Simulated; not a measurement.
**Charge state −2 of V_Ca in CaO (Fm-3m)**

How does the lattice of CaO (Fm-3m) respond to V_Ca at charge −2, and which states lie at the filling edge? The model is a cell of 54 host atoms with 1 Ca taken out.

Calculated with an electronic-structure code; plane-wave PAW DFT, r2SCAN; relaxation and single points of a defect supercell at fixed charge in a uniform background.

## (1) The starting structure

The cell holds 53 atoms: 26 Ca and 27 O. Its edges and angles: a = 10.020 Å, b = 10.020 Å, c = 10.020 Å, α = 60.0°, β = 60.0°, γ = 60.0°. It derives from CaO (space group Fm-3m). Nearest the centre at fractional (0.667, 0.667, 0.333): O28 at 2.36 Å, O32 at 2.36 Å, O44 at 2.36 Å, O34 at 2.36 Å, O50 at 2.36 Å, O46 at 2.36 Å, Ca15 at 3.34 Å, Ca39 at 3.34 Å. The cell carries charge −2.

Screening for the image-charge correction: ε∞ = 3.85, ε0 = 16.67, computed on the host (DFPT, PBEsol, on the r2SCAN cell), and a cell off the functional's own equilibrium shifts the ionic part.

The relaxed host is scaled by −1.5 % along all axes; the dielectric constants are those of the unstrained host.

The cell's shortest repeat is 10.0 Å.

## (2) Relaxing the atoms, r2SCAN

Each atom starts 0.05 Å or so off its site in a random direction: a symmetric start keeps its symmetry, and would miss off-centre moves and Jahn–Teller distortions. Forces are taken at one point at (¼, ¼, ¼). The cell holds 2 electrons more than the neutral one, with a uniform background that keeps it neutral on the whole.

The input, qm2.relax/input.yaml:

```yaml
crystal:
  lattice:
    - [0.0, 7.085181, 7.085181]
    - [7.085181, 0.0, 7.085181]
    - [7.085181, 7.085181, 0.0]
  atoms:
    - { symbol: Ca, position: [0.0, 0.0, 0.0] }
    - { symbol: O, position: [0.16666667, 0.16666667, 0.16666667] }
    - { symbol: Ca, position: [0.0, 0.0, 0.33333333] }
    - { symbol: O, position: [0.16666667, 0.16666667, 0.5] }
    - { symbol: Ca, position: [0.0, 0.0, 0.66666667] }
    - { symbol: O, position: [0.16666667, 0.16666667, 0.83333333] }
    - { symbol: Ca, position: [0.0, 0.33333333, 0.0] }
    - { symbol: O, position: [0.16666667, 0.5, 0.16666667] }
    - { symbol: Ca, position: [0.0, 0.33333333, 0.33333333] }
    - { symbol: O, position: [0.16666667, 0.5, 0.5] }
    - { symbol: Ca, position: [0.0, 0.33333333, 0.66666667] }
    - { symbol: O, position: [0.16666667, 0.5, 0.83333333] }
    - { symbol: Ca, position: [0.0, 0.66666667, 0.0] }
    - { symbol: O, position: [0.16666667, 0.83333333, 0.16666667] }
    - { symbol: Ca, position: [0.0, 0.66666667, 0.33333333] }
    - { symbol: O, position: [0.16666667, 0.83333333, 0.5] }
    - { symbol: Ca, position: [0.0, 0.66666667, 0.66666667] }
    - { symbol: O, position: [0.16666667, 0.83333333, 0.83333333] }
    - { symbol: Ca, position: [0.33333333, 0.0, 0.0] }
    - { symbol: O, position: [0.5, 0.16666667, 0.16666667] }
    - { symbol: Ca, position: [0.33333333, 0.0, 0.33333333] }
    - { symbol: O, position: [0.5, 0.16666667, 0.5] }
    - { symbol: Ca, position: [0.33333333, 0.0, 0.66666667] }
    - { symbol: O, position: [0.5, 0.16666667, 0.83333333] }
    - { symbol: Ca, position: [0.33333333, 0.33333333, 0.0] }
    - { symbol: O, position: [0.5, 0.5, 0.16666667] }
    - { symbol: Ca, position: [0.33333333, 0.33333333, 0.33333333] }
    - { symbol: O, position: [0.5, 0.5, 0.5] }
    - { symbol: Ca, position: [0.33333333, 0.33333333, 0.66666667] }
    - { symbol: O, position: [0.5, 0.5, 0.83333333] }
    - { symbol: Ca, position: [0.33333333, 0.66666667, 0.0] }
    - { symbol: O, position: [0.5, 0.83333333, 0.16666667] }
    - { symbol: Ca, position: [0.33333333, 0.66666667, 0.33333333] }
    - { symbol: O, position: [0.5, 0.83333333, 0.5] }
    - { symbol: Ca, position: [0.33333333, 0.66666667, 0.66666667] }
    - { symbol: O, position: [0.5, 0.83333333, 0.83333333] }
    - { symbol: Ca, position: [0.66666667, 0.0, 0.0] }
    - { symbol: O, position: [0.83333333, 0.16666667, 0.16666667] }
    - { symbol: Ca, position: [0.66666667, 0.0, 0.33333333] }
    - { symbol: O, position: [0.83333333, 0.16666667, 0.5] }
    - { symbol: Ca, position: [0.66666667, 0.0, 0.66666667] }
    - { symbol: O, position: [0.83333333, 0.16666667, 0.83333333] }
    - { symbol: Ca, position: [0.66666667, 0.33333333, 0.0] }
    - { symbol: O, position: [0.83333333, 0.5, 0.16666667] }
    - { symbol: Ca, position: [0.66666667, 0.33333333, 0.33333333] }
    - { symbol: O, position: [0.83333333, 0.5, 0.5] }
    - { symbol: Ca, position: [0.66666667, 0.33333333, 0.66666667] }
    - { symbol: O, position: [0.83333333, 0.5, 0.83333333] }
    - { symbol: Ca, position: [0.66666667, 0.66666667, 0.0] }
    - { symbol: O, position: [0.83333333, 0.83333333, 0.16666667] }
    - { symbol: O, position: [0.83333333, 0.83333333, 0.5] }
    - { symbol: Ca, position: [0.66666667, 0.66666667, 0.66666667] }
    - { symbol: O, position: [0.83333333, 0.83333333, 0.83333333] }
  host:
    repeats: [3, 3, 3]
    atoms:
      - { symbol: Ca, position: [0.0, 0.0, 0.0] }
      - { symbol: O, position: [0.5, 0.5, 0.5] }
total_charge: -2
basis:
  ecutwfc: 500
  xc_grid: 2
hamiltonian:
  xc: r2scan
  pseudopotentials: { kind: paw, paw: { folder: soft_1 } }
kpoints:
  mp_grid: { grid: [1, 1, 1], shift: [0.25, 0.25, 0.25] }
scf:
  occupations: { method: fixed }
  max_iter: 60
output:
  forces: true
  charged_corrections:
    epsilon: 3.85
    static_epsilon: 16.67
    defect_position: [0.666667, 0.666667, 0.333333]
relax:
  f_tol: 0.02
  max_steps: 80
  random_displacement: { amplitude: 0.05, seed: 3786 }
checkpoint:
  write: "../qm2.relax.run"
  compress: false
  write_wavefunctions: true
  write_every: 100000
```

Started as:

```
dft run input.yaml --threads 4 --pin off --max-ram 15073MiB --backend cpu --events-out ev --progress --plain --runs-dir out
```

Numbers of over 12 decimals in the logs are rounded to 6 here.

What it wrote:

```text
[... repeated set-up lines and file paths are left out, and long positions are rounded to six places ...]
Engine: dft, aarch64-unknown-linux-gnu
Pseudopotentials: kind: paw
Pseudopotential: Ca, paw, valence charge 10, recommended cutoff 500 eV (meta_gga), soft_1/Ca.paw
Pseudopotential: O, paw, valence charge 6, recommended cutoff 500 eV (meta_gga), soft_1/O.paw
Functional definition: r2SCAN
  parameter k0 = 0.174
  parameter k1 = 0.065
  parameter a1 = 4.9479
  exchange = r2scan_x(k0 = k0, k1 = k1, a1 = a1)
  correlation = r2scan_c
Crystal: 53 atoms, lattice volume = 711.349 Å³
Basis set: ecut = 500 eV, 18149 PW (Γ), exchange–correlation on 150×150×150 points (8 copies of the dense FFT grid, shifted against one another)
Bands: 265, of which v1, the nominal top of the filled ones, is band 212 counted from 1 (211 counted from 0)
Symmetry: 1 space group operations
k-points: 1
Non-local potential: Ca, projectors of the file, l = 0: 3, l = 1: 2, l = 2: 2
Non-local potential: O, projectors of the file, l = 0: 2, l = 1: 2, l = 2: 1
PAW form: soft (Blöchl's): semilocal exchange-correlation on the pseudo side does not see the compensation charge
PAW frozen core: Ca, regenerated for the run's functional (the file was generated under x = pbe(κ = 0.804, μ = 0.219515), c = pbe(β = 0.066725))
PAW frozen core: O, regenerated for the run's functional (the file was generated under x = pbe(κ = 0.804, μ = 0.219515), c = pbe(β = 0.066725))
PAW one-centre angular grid: Ca, 302 points (default); XC on 160 Gauss nodes
PAW one-centre angular grid: O, 302 points (default); XC on 160 Gauss nodes
Initial density: superposition of atomic densities (chi_scale 0.1, normalization cell, long waves kept (reshape's long-wave potential 0.28 eV rms))
Initial wavefunctions: pseudopotential atomic-orbital guess
Functional: x = r2scan, c = r2scan; τ floored in thin density (d = 2e-4 eV/Å³)
SCF iter   1: F=—  HF=-62794.544330 eV  |F-HF|=—  |Δ(HF+E_count)|=         —  Δρ=8.98e-2  dr2=5.17e1  dr2_τ=1.33e0  ethr=3.10e-3  ⟨swp⟩=15.0  Hψ=1714  notcnv=0  defer=51
preconditioner: auto → Resta (q_TF=auto, 2.503 Å⁻¹)  ε∞=3.1  [insulator: Δε(μ)=1.895 eV  Ē_g=18.363 eV  n_scr=168 (ndim 8)  ℏωp=26.9 eV  f_vac=0.001  ε∞_Penn≈3.1]
SCF iter   2: F=—  HF=-62790.636201 eV  |F-HF|=—  |Δ(HF+E_count)|=    3.91e0  Δρ=3.76e-2  dr2=1.10e1  dr2_τ=1.79e0  ethr=3.10e-3  ⟨swp⟩=3.0  Hψ=509  notcnv=0  defer=49
SCF iter   3: F=—  HF=-62790.229999 eV  |F-HF|=—  |Δ(HF+E_count)|=   4.06e-1  Δρ=1.82e-2  dr2=2.50e0  dr2_τ=1.53e-1  ethr=2.61e-3  ⟨swp⟩=2.0  Hψ=373  notcnv=0  defer=50
SCF iter   4: F=—  HF=-62791.205571 eV  |F-HF|=—  |Δ(HF+E_count)|=   9.76e-1  Δρ=7.16e-3  dr2=2.70e-1  dr2_τ=3.80e-2  ethr=5.89e-4  ⟨swp⟩=3.0  Hψ=432  notcnv=0  defer=50
SCF iter   5: F=—  HF=-62791.203518 eV  |F-HF|=—  |Δ(HF+E_count)|=   2.05e-3  Δρ=3.18e-3  dr2=6.53e-2  dr2_τ=8.08e-3  ethr=6.37e-5  ⟨swp⟩=2.0  Hψ=393  notcnv=0  defer=51
SCF iter   6: F=—  HF=-62791.198817 eV  |F-HF|=—  |Δ(HF+E_count)|=   4.70e-3  Δρ=5.79e-4  dr2=2.19e-3  dr2_τ=1.61e-4  ethr=1.54e-5  ⟨swp⟩=2.0  Hψ=305  notcnv=0  defer=51
SCF iter   7: F=—  HF=-62791.199414 eV  |F-HF|=—  |Δ(HF+E_count)|=   5.96e-4  Δρ=1.78e-4  dr2=2.09e-4  dr2_τ=2.00e-5  ethr=5.16e-7  ⟨swp⟩=4.0  Hψ=307  notcnv=0  defer=51
SCF iter   8: F=—  HF=-62791.199438 eV  |F-HF|=—  |Δ(HF+E_count)|=   2.46e-5  Δρ=8.78e-5  dr2=4.97e-5  dr2_τ=5.38e-6  ethr=4.94e-8  ⟨swp⟩=3.0  Hψ=331  notcnv=0  defer=51
SCF iter   9: F=-62791.199438 eV  HF=-62791.199436 eV  |F-HF|=1.29e-6  |Δ(HF+E_count)|=   1.77e-6  Δρ=1.63e-5  dr2=3.15e-6  dr2_τ=1.83e-7  ethr=2.36e-9  ⟨swp⟩=3.0  Hψ=810  notcnv=0
SCF 1 converged in 9 iterations: F = -62791.199438 eV  dr2 = 3.15e-6
  greatest PAW one-centre occupation: 0.995 electrons in one spin orbital (limit 2), on the Ca atom at site 36 (counted from 0), in its partial waves of l = 0
relax step   1: F+E_penalty+E_count = -62791.19943764 eV  Δ(F+E_penalty+E_count) = +0.000e0 eV  max|allowed force component| = 2.183e0 eV/Å  Δτ_max = 0.0000 Å  (9 SCF iters, dr2 threshold 1.00e-5 eV, accepted)
[... the SCF cycles and remarks between the steps are left out from here to the last step ...]
relax step   2: F+E_penalty+E_count = -62793.42331929 eV  Δ(F+E_penalty+E_count) = -2.224e0 eV  max|allowed force component| = 5.407e-1 eV/Å  Δτ_max = 0.1949 Å  (7 SCF iters, dr2 threshold 1.00e-4 eV, accepted)
relax step   3: F+E_penalty+E_count = -62793.65500063 eV  Δ(F+E_penalty+E_count) = -2.317e-1 eV  max|allowed force component| = 2.528e-2 eV/Å  Δτ_max = 0.0559 Å  (6 SCF iters, dr2 threshold 1.83e-5 eV, accepted)
relax step   4: F+E_penalty+E_count = -62793.65500175 eV  Δ(F+E_penalty+E_count) = -1.122e-6 eV  max|allowed force component| = 2.537e-2 eV/Å  Δτ_max = 0.0000 Å  (4 SCF iters, accepted)
SCF iter   1: F=—  HF=-62793.655822 eV  |F-HF|=—  |Δ(HF+E_count)|=         —  Δρ=1.79e-4  dr2=1.66e-4  dr2_τ=2.87e-3  ethr=5.33e-7  ⟨swp⟩=6.0  Hψ=677  notcnv=0  defer=50
SCF iter   2: F=—  HF=-62793.656109 eV  |F-HF|=—  |Δ(HF+E_count)|=   2.87e-4  Δρ=7.84e-5  dr2=3.29e-5  dr2_τ=4.35e-6  ethr=3.91e-8  ⟨swp⟩=2.0  Hψ=495  notcnv=0  defer=50
SCF iter   3: F=—  HF=-62793.655318 eV  |F-HF|=—  |Δ(HF+E_count)|=   7.91e-4  Δρ=3.11e-5  dr2=5.06e-6  dr2_τ=9.11e-7  ethr=7.77e-9  ⟨swp⟩=2.0  Hψ=400  notcnv=0  defer=47
SCF iter   4: F=—  HF=-62793.655318 eV  |F-HF|=—  |Δ(HF+E_count)|=   3.17e-7  Δρ=9.89e-6  dr2=4.33e-7  dr2_τ=8.06e-8  ethr=1.19e-9  ⟨swp⟩=2.0  Hψ=326  notcnv=0  defer=47
SCF iter   5: F=-62793.655318 eV  HF=-62793.655318 eV  |F-HF|=2.47e-9  |Δ(HF+E_count)|=   2.85e-7  Δρ=2.25e-6  dr2=3.20e-8  dr2_τ=6.60e-9  ethr=2.36e-11  ⟨swp⟩=4.0  Hψ=752  notcnv=0
SCF 5 converged in 5 iterations: F = -62793.655318 eV  dr2 = 3.20e-8
relax step   5: F+E_penalty+E_count = -62793.65531849 eV  Δ(F+E_penalty+E_count) = -3.167e-4 eV  max|allowed force component| = 4.905e-3 eV/Å  Δτ_max = 0.0032 Å  (5 SCF iters, accepted)
NSCF: frozen V_eff on 1 k-points
the band table was solved once a step of the walk had ended and its energy, with any forces and stress, was formed, with the checks that follow a solve (1220 applications of the Hamiltonian). They found nothing against the state; [...]
iter 1 solved again at ethr=7.55e-12 eV; its pass at ethr=3.10e-3 eV (dr2=3.20e-8 eV) is discarded
SCF iter   1: F=—  HF=-62793.655318 eV  |F-HF|=—  |Δ(HF+E_count)|=         —  Δρ=2.25e-6  dr2=3.20e-8  dr2_τ=6.60e-9  ethr=7.55e-12  ⟨swp⟩=1.0  Hψ=736  notcnv=0
SCF iter   2: F=-62793.655319 eV  HF=-62793.655318 eV  |F-HF|=5.06e-9  |Δ(HF+E_count)|=   5.66e-9  Δρ=1.25e-6  dr2=1.03e-8  dr2_τ=9.88e-10  ethr=7.55e-12  ⟨swp⟩=3.0  Hψ=585  notcnv=0
SCF 6 converged in 2 iterations: F = -62793.655319 eV  dr2 = 1.03e-8
NSCF: frozen V_eff on 1 k-points
the band table was solved once a step of the walk had ended and its energy, with any forces and stress, was formed, with the checks that follow a solve (890 applications of the Hamiltonian). They found nothing against the state; [...]
SCF converged after 2 iterations
Free energy (F): -62793.655319 eV
Harris-Foulkes:  -62793.655318 eV  (|F-HF|=5.06e-9)
Internal energy: -62793.655319 eV  (E = F + TS)
E sigma→0 (E₀):  -62793.655319 eV
Fermi energy:    7.623796 eV
--- Per-component energies (eV) ---
  E_band       = -2848.094875
  E_kinetic    = 11336.142951
  E_local      = -23866.116984  (includes V_loc(G=0)·N_el)
  E_nonlocal   = 3736.787025
  E_hartree    = 8034.848788
  E_xc         = -5304.273992
  E_vxc        = -7553.090557  (∫ρ·V_xc dr)
  E_paw        = -27104.774946  (= ΣΔE_a)
  E_vpaw       = -3033.861129  (= ΣTr[D̂ρ^β])
  E_aug_tail   = 0.007505  (compensation charges beyond the density's cutoff)
  E_vtau       = 462.340630  (kinetic-family band-sum trace: ∫τ·v_τ [+ j·A + Jᵃ·Aᵃ] dr)
  E_ewald      = -29619.675951
  E_core_change = -6.599714  (= ΣΔE_core)
  E_smearing   = -0.000000  (= −TS)
  E_closure    = 0.000000  (closes the sum)
  E_deformation_potential = -39.210837  (in the stress; not in F)
  Σ components = -62793.655319   (vs F -62793.655319, Δ=0.00e0)
--- Forces (eV/Å), atoms counted from 1 ---
  atom   1  Ca     0.00106126     0.00047631    -0.00007949
  atom   2  O      0.00065825     0.00006321     0.00037266
  [... 25 atoms left out ...]
  atom  28  O      0.00410571     0.00237883     0.00284481
  [... 3 atoms left out ...]
  atom  32  O      0.00245569     0.00197115     0.00253972
  [... 1 atom left out ...]
  atom  34  O     -0.00115199    -0.00350151    -0.00454945
  atom  35  Ca    -0.00070512    -0.00036435     0.00156597
  [... 8 atoms left out ...]
  atom  44  O      0.00188570     0.00230976     0.00270468
  atom  45  Ca     0.00018919    -0.00063539    -0.00019735
  atom  46  O     -0.00327657    -0.00129845    -0.00466607
  atom  47  Ca     0.00051042    -0.00100892     0.00102594
  [... 2 atoms left out ...]
  atom  50  O     -0.00312241    -0.00494078    -0.00107593
  [... 1 atom left out ...]
  atom  52  Ca     0.00089018     0.00065596     0.00076191
  [... 1 atom left out ...]
  max |Σ_I F_I| component: 2.60e-2 eV/Å
--- Charged-cell corrections in eV (Makov–Payne, q = -2.000 e, ε = 16.670) ---
  F (periodic)     = -62793.655319  (uncorrected; the corrections below are reported, never added to it)
  E_corr1          = +0.558974  (monopole, q²α_M/2εL)
  F Makov-Payne    = -62793.096345  (F + E_corr1; no measured alignment; for a localised charge, not one spread in a band: unchecked)
  no potential alignment in this run, which stands beside a crystal: run the host's input off dft write-host-input, and read the two finished runs by dft place-levels (neither reads a slab, a wire or a sheet, whose cell leaves a vacuum)
--- Band table (eV) ---
  k-point 0: bands = ["-31.4470", "-31.4301", "-31.3952", "-31.3935", [... 257 left out ...] "16.1567", "16.1834", "16.2593", "16.2664"]
--- Relaxed structure (5 steps of the walk, 5 accepted, 0 SCFs on fresh bases) ---
  F+E_penalty+E_count = -62793.65531849 eV   max|allowed force component| = 4.905e-3 eV/Å
  atoms:
    - { symbol: Ca, position: [0.000424, 0.001886, -0.000978] }
    - { symbol: O, position: [0.166171, 0.167600, 0.167442] }
    [... 25 atoms left out ...]
    - { symbol: O, position: [0.488104, 0.489487, 0.511242] }
    [... 3 atoms left out ...]
    - { symbol: O, position: [0.488115, 0.845486, 0.155274] }
    [... 1 atom left out ...]
    - { symbol: O, position: [0.488279, 0.845611, 0.511330] }
    - { symbol: Ca, position: [0.340417, 0.667575, 0.659025] }
    [... 8 atoms left out ...]
    - { symbol: O, position: [0.844101, 0.489500, 0.155246] }
    - { symbol: Ca, position: [0.666153, 0.341928, 0.333304] }
    - { symbol: O, position: [0.844220, 0.489673, 0.511357] }
    - { symbol: Ca, position: [0.666135, 0.341870, 0.659060] }
    [... 2 atoms left out ...]
    - { symbol: O, position: [0.844208, 0.845599, 0.155426] }
    [... 1 atom left out ...]
    - { symbol: Ca, position: [0.666161, 0.667585, 0.658941] }
    [... 1 atom left out ...]
```

It took 80 s on 4 threads of Arm Neoverse V2, shared host; peak memory 1.8 GiB; 5.1 min of CPU time.

Relaxation path:

| step | energy less that of the first step (eV) | largest force component (eV/Å) |
| --- | --- | --- |
| 1 | 0.0000 | 2.1833 |
| 2 | -2.2239 | 0.5407 |
| 3 | -2.4556 | 0.0253 |
| 4 | -2.4556 | 0.0254 |
| 5 | -2.4559 | 0.0049 |

The atoms that moved most (Å, from the sites as typed, ahead of the random displacement, the mean shift of all atoms taken out):

| atom | dx | dy | dz | length |
| --- | --- | --- | --- | --- |
| O44 | -0.162 | -0.001 | -0.001 | 0.162 |
| O28 | -0.001 | -0.001 | -0.162 | 0.162 |
| O46 | 0.001 | 0.161 | 0.001 | 0.161 |
| O32 | -0.001 | -0.161 | -0.001 | 0.161 |
| O50 | 0.001 | 0.001 | 0.161 | 0.161 |
| O34 | 0.161 | 0.001 | 0.001 | 0.161 |
| Ca39 | -0.055 | 0.000 | -0.055 | 0.077 |
| Ca52 | -0.055 | -0.054 | 0.000 | 0.077 |

The largest force component ends at 0.0049 eV/Å, within the tolerance of 0.02 eV/Å. The energy fell by 2.46 eV, counted from the randomly displaced start.

The atoms nearest to the centre after the run:

| atom | distance (Å) |
| --- | --- |
| O44 | 2.517 |
| O46 | 2.519 |
| O28 | 2.521 |
| O50 | 2.526 |
| O32 | 2.527 |
| O34 | 2.529 |
| Ca45 | 3.257 |
| Ca9 | 3.257 |
| Ca47 | 3.259 |
| Ca49 | 3.261 |
| Ca13 | 3.261 |
| Ca15 | 3.262 |
| Ca33 | 3.264 |
| Ca52 | 3.265 |
| Ca35 | 3.266 |
| Ca37 | 3.268 |

[end of part 1 of 2]

[Logs are printed without paths, hosts, clocks, repeated set-up lines and the standing remarks that a program may print on its own settings, such as how far it seeks lower states.]

[Hosts, paths, dates, database ids (printed as entryN), source tags and the programs' standing remarks are cut or masked in the printed files.]

[A defect's name tells the site on which it was built; relaxed atoms can leave that site.]

[For some hosts the program warned that the k-mesh of the response run may be too coarse for force constants and the static dielectric constant; such warnings are not shown here.]
